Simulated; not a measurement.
## InAs (F-43m) under uniaxial strain along [110]

Wanted: the shifts of the zone-centre modes of InAs (F-43m) with strain.

Calculated with an electronic-structure code; DFT PBEsol, scalar-relativistic, plane waves, PAW; PAW set soft_1.

This is a report of a sequence of runs, with most program output left out.

The database entry behind the starting cell differs from later determinations by our own check (about 0.4 % short), so it need not match the best structure at ambient conditions.

### 1. The structure

It takes space group F-43m (No. 216, cubic). Conventional cell: a = 6.036 Å, b = 6.036 Å, c = 6.036 Å, α = 90.00°, β = 90.00°, γ = 90.00°. As has 4 In at 2.61 Å nearest. In has 4 As at 2.61 Å nearest. Farther neighbours are not listed.

### 2. Relaxation

The cell and atoms are relaxed, since residual forces and stress would shift the frequencies.

input.yaml

```yaml
crystal:
  lattice:
    - [0.0, 3.018, 3.018]
    - [3.018, 0.0, 3.018]
    - [3.018, 3.018, 0.0]
  atoms:
    - { symbol: As, position: [0.75, 0.75, 0.75] }
    - { symbol: In, position: [0.0, 0.0, 0.0] }
kpoints:
  mp_grid: { grid: [12, 12, 12] }
hamiltonian:
  xc: pbesol
  pseudopotentials: { kind: paw, paw: { folder: soft_1 }, xc_functional: pbe }
scf:
  occupations: { method: gaussian, width: 0.1 }
output:
  forces: true
  stress: true
  eigenvalues: true
  write_density: true
  write_potential: true
  elf: true
  volumetric_format: npy
relax:
  adjacent_minimum: "off"
  f_tol: 0.005
  max_steps: 80
  cell: { stress_tol: 0.05 }
```

Run with:

```bash
$ dft run input.yaml --threads 4 --pin off --max-ram 10240MiB --backend cpu --events-out ev --progress --plain --runs-dir out
```

Run time: 8.4 s. Hardware: 4 threads of Arm Neoverse V1, shared host; peak memory 0.43 GiB.

Step by step:

| step | energy less that of the first step (eV) | largest force component (eV/Å) | pressure (GPa) | volume (Å³) |
| --- | --- | --- | --- | --- |
| 1 | 0.0000 | 0.0000 | 1.51 | 54.98 |
| 2 | -0.0056 | 0.0000 | -0.46 | 56.87 |
| 3 | -0.0063 | 0.0000 | -0.02 | 56.42 |
| 4* | -0.0065 | 0.0000 | -0.02 | 56.42 |

Relaxation steps marked * repeat the geometry before them on a plane-wave basis chosen anew for their cell, so energy and pressure can jump there.

The run keeps the 24 symmetry operations that it works with, so distortions that break them were not tested.

| conventional cell, symmetrised | before | after | change |
| --- | --- | --- | --- |
| a (Å) | 6.036 | 6.088 | +0.9 % |
| b (Å) | 6.036 | 6.088 | +0.9 % |
| c (Å) | 6.036 | 6.088 | +0.9 % |
| volume (Å³/atom) | 27.49 | 28.21 | +2.6 % |

Final coordinates:

```xyz
2
Lattice="0.0000 3.0441 3.0441 3.0441 0.0000 3.0441 3.0441 3.0441 0.0000" Properties=species:S:1:pos:R:3 pbc="T T T"
As    4.5661    4.5661    4.5661
In    0.0000    0.0000    0.0000
```

This step gave:

* pressure: -0.02058 GPa
* volume per atom: 28.21 Å³
* gap on the k-mesh: 0 eV

ELF in the ac plane of a cell with a along [110], b along [-110] and c along [001] of the cube at fractional y = 0.000, with atoms of As and In within 0.2 Å of it. It is the smooth field of the valence electrons, not physical close to the nuclei.

Ten even steps from '0' (0.01) to '9' (0.72), each cell a mean:
```
013333333320013333333320
233221012332233221012332
333210001233333210001233
222100000122222100000122
110000000011110000000011
000000000000000000000000
000001110000000001110000
000134542000000134542000
001478875300001478875300
014788888520014788888520
126875468741126875468741
248961148863248961148863
347973259953347973259953
335997789733335997789733
123699998421123699998421
002367774320002367774320
```
Columns run along a (8.6 Å), rows up along c (6.1 Å), edges of the conventional cell, whose origin can differ from the input's. Atoms in or near the plane, at fractional coordinates: As at (0.75, 0.25), As at (0.25, 0.25), In at (0.50, 0.00), In at (0.00, 0.00).

Valence density in the ac plane of a cell with a along [110], b along [-110] and c along [001] of the cube at fractional y = 0.000, with atoms of As and In within 0.2 Å of it. It is the smooth field of the valence electrons, not physical close to the nuclei.

Ten steps, logarithmic in the rise over the least value, from '0' (0 e/Å³) to '9' (33 e/Å³), each cell a mean:
```
653100000146653100000146
431000000124431000000124
110000000011110000000011
000000000000000000000000
000000000000000000000000
000000000000000000000000
000000000000000000000000
000000000000000000000000
000001100000000001100000
000012211000000012211000
000125641100000125641100
001149972100001149972100
111248962111111248962111
321123422112321123422112
642111111135642111111135
763100001256763100001256
```
Columns run along a (8.6 Å), rows up along c (6.1 Å), edges of the conventional cell, whose origin can differ from the input's. Atoms in or near the plane, at fractional coordinates: As at (0.75, 0.25), As at (0.25, 0.25), In at (0.50, 0.00), In at (0.00, 0.00).

Electrostatic potential energy in the ac plane of a cell with a along [110], b along [-110] and c along [001] of the cube at fractional y = 0.000, with atoms of As and In within 0.2 Å of it. With pseudopotentials it is smooth inside the atoms' cores, unlike the true potential.

Ten even steps from '_' (-30 eV) to '@' (12 eV), each cell a mean:
```
____--##@@@@@@@@%%++..______--##@@@@@@@@%%++..__
..::**%%@@@@@@@@@@##==....::**%%@@@@@@@@@@##==..
**##%%@@@@@@@@@@@@%%##****##%%@@@@@@@@@@@@%%##**
%%@@@@@@@@@@@@@@@@@@@@@@%%@@@@@@@@@@@@@@@@@@@@@@
@@@@@@@@@@@@@@@@@@@@@@@@@@@@@@@@@@@@@@@@@@@@@@@@
@@@@@@@@@@@@@@@@@@@@@@@@@@@@@@@@@@@@@@@@@@@@@@@@
@@@@@@@@@@@@@@@@@@@@@@@@@@@@@@@@@@@@@@@@@@@@@@@@
@@@@@@@@@@@@@@@@@@@@@@@@@@@@@@@@@@@@@@@@@@@@@@@@
@@@@@@@@@@%%%%@@@@@@@@@@@@@@@@@@@@%%%%@@@@@@@@@@
@@@@@@@@##++++**%%@@@@@@@@@@@@@@##++++**%%@@@@@@
@@@@@@##++##%%++**%%@@@@@@@@@@##++##%%++**%%@@@@
@@@@@@****@@@@%%++%%@@@@@@@@@@****@@@@%%++%%@@@@
%%%%%%**++@@@@##++%%%%%%%%%%%%**++@@@@##++%%%%%%
--++####++++**++**%%**==--++####++++**++**%%**==
__..==%%%%######%%**::____..==%%%%######%%**::__
____::##@@@@@@@@%%++________::##@@@@@@@@%%++____
```
Columns run along a (8.6 Å; values clipped at the 3rd and 97th percentile), rows up along c (6.1 Å), edges of the conventional cell, whose origin can differ from the input's. Atoms in or near the plane, at fractional coordinates: As at (0.75, 0.25), As at (0.25, 0.25), In at (0.50, 0.00), In at (0.00, 0.00).

In this step the volume went from 27.49 to 28.21 Å³/atom.

### 3. Tight relaxation

At this level the gap closes at Γ, and partly filled states there would soften the modes. So, after a tight relaxation on a Γ-centred mesh that is not shown, the volume is relaxed again on 12×12×12 points shifted off Γ, the mesh of all runs that follow.

input.yaml

```yaml
crystal:
  lattice:
    - [0.0, 3.0435680955, 3.0435680955]
    - [3.0435680955, 0.0, 3.0435680955]
    - [3.0435680955, 3.0435680955, 0.0]
  atoms:
    - { symbol: As, position: [0.75, 0.75, 0.75] }
    - { symbol: In, position: [0.0, 0.0, 0.0] }
kpoints:
  mp_grid: { grid: [12, 12, 12], shift: [0.5, 0.5, 0.5] }
hamiltonian:
  xc: pbesol
  pseudopotentials: { kind: paw, paw: { folder: soft_1 }, xc_functional: pbe }
scf:
  occupations: { method: gaussian, width: 0.015 }
output:
  forces: true
  stress: true
  eigenvalues: true
relax:
  adjacent_minimum: "off"
  f_tol: 0.001
  max_steps: 60
  cell: { stress_tol: 0.01, fix: [shape] }
```

It took 15 s on 4 threads; peak memory 0.53 GiB; 58 s of CPU time.

Little changed from the start: no atom moved by 0.005 Å and no cell edge by 0.1 %.

This step gave:

```
pressure          : -0.001457 GPa
gap on the k-mesh : 0.3532 eV
volume per atom   : 28.20 Å³
```

The largest force component left is 0.60 meV/Å and the pressure is -0.001 GPa, within the tolerances set. The cell now holds 28.20 Å³/atom.

### 4. Modes at rest

Phonons follow from the second derivative of the energy, found here by linear response.

The modes at rest are the reference of the series.

input.yaml, the sections that differ from step 3:

```yaml
crystal:
  lattice:
    - [0.0, 3.0436657386, 3.0436657386]
    - [3.0436657386, 0.0, 3.0436657386]
    - [3.0436657386, 3.0436657386, 0.0]
  atoms:
    - { symbol: As, position: [0.7499795411, 0.7499795411, 0.7499795411] }
    - { symbol: In, position: [2.04589e-05, 2.04589e-05, 2.04589e-05] }
output:
  eigenvalues: true
phonons:
  method: dfpt
# kpoints, hamiltonian, scf: as in step 3
# relax: removed
```

The job ended after 37 s (4 threads; peak memory 1.5 GiB; 2.4 min of CPU time).

This step gave:

| Item | Value |
| --- | --- |
| sum-rule residual before enforcement | 4.59e-5 eV/Å² |
| highest optical mode at the zone centre (no LO-TO term) | 209.5 cm⁻¹ |
| lowest optical zone-centre mode | 209.5 cm⁻¹ |

Patterns of degenerate modes are one choice out of their space. The modes at Γ (shares of kinetic energy by element, %):

| mode | frequency (cm⁻¹) | As % | In % |
| --- | --- | --- | --- |
| 1 | 0.0 | 39 | 61 |
| 2 | 0.0 | 39 | 61 |
| 3 | 0.0 | 39 | 61 |
| 4 | 209.5 | 61 | 39 |
| 5 | 209.5 | 61 | 39 |
| 6 | 209.5 | 61 | 39 |

Displacements in mode 5 (209.5 cm⁻¹), the largest set to 1:
```
As1  0.00  1.00 -1.00
In2  0.00 -0.65  0.65
```

Before it was imposed, the acoustic sum rule was missed by 4.6e-5 eV/Å². Small misses are needed for a sound result but don't prove that mesh and cutoff are converged. The lowest optical mode is real, 209 cm⁻¹.

### 5. Relaxation of a member: uniaxial strain of +4 % along [110]

The cell takes a uniaxial strain of +4 % along [110]. The strained length and the angles are held, while the rest of the cell and the atoms relax.

input.yaml, the sections that differ from step 4:

```yaml
crystal:
  lattice:
    - [0.0610484538, 3.1043639143, 2.9917480082]
    - [3.1043639143, 0.0610484538, 2.9917480082]
    - [3.1654123682, 3.1654123682, 0.0]
  atoms:
    - { symbol: As, position: [0.7524824766, 0.7524824766, 0.7474851947] }
    - { symbol: In, position: [-0.0024824766, -0.0024824766, 0.0025148053] }
  conventional_axes: [[0, 0, 1], [1, -1, 0], [1, 1, -1]]
output:
  forces: true
  stress: true
  eigenvalues: true
relax:
  adjacent_minimum: "off"
  f_tol: 0.001
  max_steps: 60
  cell: { stress_tol: 0.01, fix: [a, angles] }
# kpoints, hamiltonian, scf: as in step 4
# phonons: removed
```

It took 59 s on 4 threads; peak memory 0.81 GiB; 3.9 min of CPU time.

Relaxation path:

| step | energy less that of the first step (eV) | largest force component (eV/Å) | pressure (GPa) | volume (Å³) |
| --- | --- | --- | --- | --- |
| 1 | 0.0000 | 0.0599 | -1.16 | 57.64 |
| 2 | -0.0006 | 0.0400 | -0.81 | 57.20 |
| 3 | -0.0008 | 0.0019 | -0.89 | 57.30 |
| 4 | -0.0008 | 0.0001 | -0.89 | 57.30 |
| 5* | -0.0007 | 0.0001 | -0.89 | 57.30 |

Relaxation steps marked * repeat the geometry before them on a plane-wave basis chosen anew for their cell, so energy and pressure can jump there.

Forces are held to the 2 operations that the run works with; a distortion that breaks them can't arise in this run.

| conventional cell, symmetrised | before | after | change |
| --- | --- | --- | --- |
| a (Å) | 4.304 | 4.304 | +0.0 % |
| b (Å) | 4.477 | 4.477 | +0.0 % |
| c (Å) | 5.983 | 5.947 | -0.6 % |
| volume (Å³/atom) | 28.82 | 28.65 | -0.6 % |

The relaxed structure:

```xyz
2
Lattice="0.0609 3.1045 2.9736 3.1045 0.0609 2.9736 3.1654 3.1654 0.0000" Properties=species:S:1:pos:R:3 pbc="T T T"
As    4.7480    4.7480    4.4799
In    0.0001    0.0001   -0.0196
```

This step gave:

| Property | Result |
| --- | --- |
| pressure | -0.8886 GPa |
| gap on the k-mesh | 0.2636 eV |
| volume per atom | 28.65 Å³ |

The largest force component left is 0.11 meV/Å.

### 6. Modes of this member: uniaxial strain of +4 % along [110]

The zone-centre modes follow for uniaxial strain of +4 % along [110].

input.yaml, the sections that differ from step 5:

```yaml
crystal:
  lattice:
    - [0.0608842392, 3.1045281289, 2.9735646388]
    - [3.1045281289, 0.0608842392, 2.9735646388]
    - [3.1654123682, 3.1654123682, 0.0]
  atoms:
    - { symbol: As, position: [0.7532918337, 0.7532918337, 0.7466773188] }
    - { symbol: In, position: [-0.0032918337, -0.0032918337, 0.0033226812] }
output:
  eigenvalues: true
phonons:
  method: dfpt
# kpoints, hamiltonian, scf: as in step 5
# relax: removed
```

Run time: 1.7 min. Hardware: 4 threads; peak memory 2.5 GiB.

Numbers from this step:

```yaml
sum_rule_residual_before_enforcement: 2.52e-5 eV/Å²
highest_optical_mode_at_the_zone_centre_no_lo_to_term: 209.0 cm⁻¹
lowest_optical_zone_centre_mode: 200.6 cm⁻¹
```

Patterns of degenerate modes are one choice out of their space. The modes at Γ (shares of kinetic energy by element, %):

| mode | frequency (cm⁻¹) | As % | In % |
| --- | --- | --- | --- |
| 1 | 0.0 | 39 | 61 |
| 2 | 0.0 | 39 | 61 |
| 3 | 0.0 | 39 | 61 |
| 4 | 200.6 | 61 | 39 |
| 5 | 202.7 | 61 | 39 |
| 6 | 209.0 | 61 | 39 |

Without the LO-TO term the lowest optical mode is real, 201 cm⁻¹, and the highest lies at 209.0 cm⁻¹.

### 7. A member of the series: uniaxial strain of -4 % along [110]

The cell takes a uniaxial strain of -4 % along [110]. The strained length and the angles are held, while the rest of the cell and the atoms relax.

input.yaml, the sections that differ from step 6:

```yaml
crystal:
  lattice:
    - [-0.0620600408, 2.9839791498, 3.0926332282]
    - [2.9839791498, -0.0620600408, 3.0926332282]
    - [2.921919109, 2.921919109, 0.0]
  atoms:
    - { symbol: As, position: [0.7473658354, 0.7473658354, 0.7526185124] }
    - { symbol: In, position: [0.0026341646, 0.0026341646, -0.0026185124] }
  conventional_axes: [[0, 0, 1], [1, -1, 0], [1, 1, -1]]
output:
  forces: true
  stress: true
  eigenvalues: true
relax:
  adjacent_minimum: "off"
  f_tol: 0.001
  max_steps: 60
  cell: { stress_tol: 0.01, fix: [a, angles] }
# kpoints, hamiltonian, scf: as in step 6
# phonons: removed
```

Wall time 56 s (4 threads); peak memory 0.79 GiB; 3.7 min of CPU time.

The steps of the relaxation:

| step | energy less that of the first step (eV) | largest force component (eV/Å) | pressure (GPa) | volume (Å³) |
| --- | --- | --- | --- | --- |
| 1 | 0.0000 | 0.0917 | 1.41 | 55.05 |
| 2 | -0.0008 | 0.0347 | 0.94 | 55.43 |
| 3 | -0.0009 | 0.0005 | 1.04 | 55.35 |
| 4 | -0.0009 | 0.0000 | 1.04 | 55.35 |
| 5* | -0.0010 | 0.0000 | 1.04 | 55.35 |

Relaxation steps marked * repeat the geometry before them on a plane-wave basis chosen anew for their cell, so energy and pressure can jump there.

Forces are held to the 2 operations that the run works with; a distortion that breaks them can't arise in this run.

| conventional cell, symmetrised | before | after | change |
| --- | --- | --- | --- |
| a (Å) | 4.132 | 4.132 | -0.0 % |
| b (Å) | 4.308 | 4.309 | +0.0 % |
| c (Å) | 6.185 | 6.217 | +0.5 % |
| volume (Å³/atom) | 27.53 | 27.68 | +0.5 % |

Final coordinates:

```xyz
2
Lattice="-0.0626 2.9845 3.1086 2.9845 -0.0626 3.1086 2.9219 2.9219 0.0000" Properties=species:S:1:pos:R:3 pbc="T T T"
As    4.3828    4.3828    4.6409
In    0.0000    0.0000    0.0219
```

This step gave:

* pressure: 1.036 GPa
* gap on the k-mesh: 0.3964 eV
* volume per atom: 27.68 Å³

The largest force component left is 0.0031 meV/Å.

### 8. Zone-centre modes of the member: uniaxial strain of -4 % along [110]

The zone-centre modes follow for uniaxial strain of -4 % along [110].

input.yaml, the sections that differ from step 7:

```yaml
crystal:
  lattice:
    - [-0.0625567876, 2.9844758966, 3.10858881]
    - [2.9844758966, -0.0625567876, 3.10858881]
    - [2.921919109, 2.921919109, 0.0]
  atoms:
    - { symbol: As, position: [0.7464701006, 0.7464701006, 0.7535184711] }
    - { symbol: In, position: [0.0035298994, 0.0035298994, -0.0035184711] }
output:
  eigenvalues: true
phonons:
  method: dfpt
# kpoints, hamiltonian, scf: as in step 7
# relax: removed
```

It took 1.7 min on 4 threads; peak memory 2.5 GiB; 6.4 min of CPU time.

This step gave:

```yaml
sum_rule_residual_before_enforcement: 2.15e-5 eV/Å²
highest_optical_mode_at_the_zone_centre_no_lo_to_term: 216.7 cm⁻¹
lowest_optical_zone_centre_mode: 210.8 cm⁻¹
```

Patterns of degenerate modes are one choice out of their space. The modes at Γ (shares of kinetic energy by element, %):

| mode | frequency (cm⁻¹) | As % | In % |
| --- | --- | --- | --- |
| 1 | 0.0 | 39 | 61 |
| 2 | 0.0 | 39 | 61 |
| 3 | 0.0 | 39 | 61 |
| 4 | 210.8 | 61 | 39 |
| 5 | 213.8 | 61 | 39 |
| 6 | 216.7 | 61 | 39 |

Without the LO-TO term the lowest optical mode is real, 211 cm⁻¹, and the highest lies at 216.7 cm⁻¹.

For the highest optical mode at the zone centre (no LO-TO term), step 4 gave 209 cm⁻¹; this run, with strain -4 %, gives 217 cm⁻¹ (+3 %).

### 9. The series together

The members are set side by side, also those not shown above.

Stress is positive in compression; energies are extrapolated to zero smearing, and E0 is that at rest; the edges not held and the atoms are relaxed in each cell; all runs use 12×12×12 k points and Gaussian smearing of 0.015 eV. State of the crystal along the series:

| strain (%) | stress along the axis (GPa) | free strain along [-110] (%) | free strain along [001] (%) | E - E0 (meV/atom) |
| --- | --- | --- | --- | --- |
| -4 | 3.107 | 0.1106 | 2.133 | 10.81 |
| -3 | 2.288 | 0.07798 | 1.609 | 5.974 |
| -2 | 1.495 | 0.04583 | 1.083 | 2.604 |
| -1 | 0.7305 | 0.02333 | 0.5422 | 0.6338 |
| 0 | -0.009489 | 0 | 0 | 0 |
| 1 | -0.7178 | -0.008798 | -0.5567 | 0.6366 |
| 2 | -1.397 | -0.0132 | -1.126 | 2.481 |
| 3 | -2.047 | -0.01151 | -1.706 | 5.466 |
| 4 | -2.666 | -7.18e-4 | -2.303 | 9.529 |

Optical modes are counted from below at rest and tracked from member to member by their patterns, and modes that stay within 0.3 cm⁻¹ of each other stand once; labels, where given, are those at rest; the edges not held and the atoms are relaxed in each cell; all runs use 12×12×12 k points and Gaussian smearing of 0.015 eV. Optical modes along the series:

| strain (%) | optical mode 1, moving along [110] (cm⁻¹) | optical mode 2, moving along [001] (cm⁻¹) | optical mode 3, moving along [-110] (cm⁻¹) |
| --- | --- | --- | --- |
| -4 | 213.8 | 216.7 | 210.8 |
| -3 | 213.1 | 214.9 | 210.4 |
| -2 | 212.2 | 213.1 | 210 |
| -1 | 211 | 211.3 | 209.7 |
| 0 | 209.5 | 209.5 | 209.5 |
| 1 | 207.7 | 207.7 | 209.3 |
| 2 | 205.6 | 206 | 209.1 |
| 3 | 203.3 | 204.3 | 209 |
| 4 | 200.6 | 202.7 | 209 |

Value and slope at zero strain of a cubic (a lower polynomial where under five rows exist) through the rows within 2 % of rest. Slopes at rest:

| mode | frequency (cm⁻¹) | shift per percent of strain (cm⁻¹) | shift per GPa of compressive stress (cm⁻¹) |
| --- | --- | --- | --- |
| optical mode 1, moving along [110] | 209.5 | -1.66 | 2.29 |
| optical mode 2, moving along [001] | 209.5 | -1.76 | 2.43 |
| optical mode 3, moving along [-110] | 209.5 | -0.22 | 0.3 |

### 10. Results

| Property | Result |
| --- | --- |
| members | 9 |
| highest optical mode at the zone centre (no LO-TO term), at rest | 209.5 cm⁻¹ |
| Young’s modulus along [110] | 72.5 GPa |
| optical mode 1, moving along [110], shift per percent | -1.66 cm⁻¹ |
| optical mode 2, moving along [001], shift per percent | -1.76 cm⁻¹ |
| optical mode 3, moving along [-110], shift per percent | -0.22 cm⁻¹ |

The stress changes by 0.72 GPa for each percent, a Young’s modulus of 72 GPa along [110]. For each percent the free edges respond with -0.02 % along [-110] and -0.55 % along [001]. The strain lowers the symmetry: the level at 209.5 cm⁻¹ splits, into 213.8, 216.7 and 210.8 cm⁻¹ at -4 %. The fastest shift in the table of slopes is -1.8 cm⁻¹ for each percent (optical mode 2, moving along [001]), or 2.4 cm⁻¹ for each GPa of compressive stress. For small strain, the measured shift of a line that Raman or infrared light can see, divided by its slope, estimates the stress, if the state of stress is of this kind. These are harmonic frequencies at zero temperature: anharmonic shifts, linewidths and thermal expansion are left out. The PAW files were made for PBE; the program adapts parts of them to the functional of the run, but their partial waves stay those of PBE, an approximation that was not tested in this session. Only the zone centre was solved, so an instability at another wavevector cannot show here. The k mesh is shifted off Γ, so the gap on the mesh misses a band edge that lies there. The shift also lowers the symmetry that the program can use, which splits degenerate modes slightly; labels are left out.

[Logs are printed without paths, hosts, clocks, repeated set-up lines and the standing remarks that a program may print on its own settings, such as how far it seeks lower states.]

[Hosts, paths, dates, database ids (printed as entryN), source tags and the programs' standing remarks are cut or masked in the printed files.]
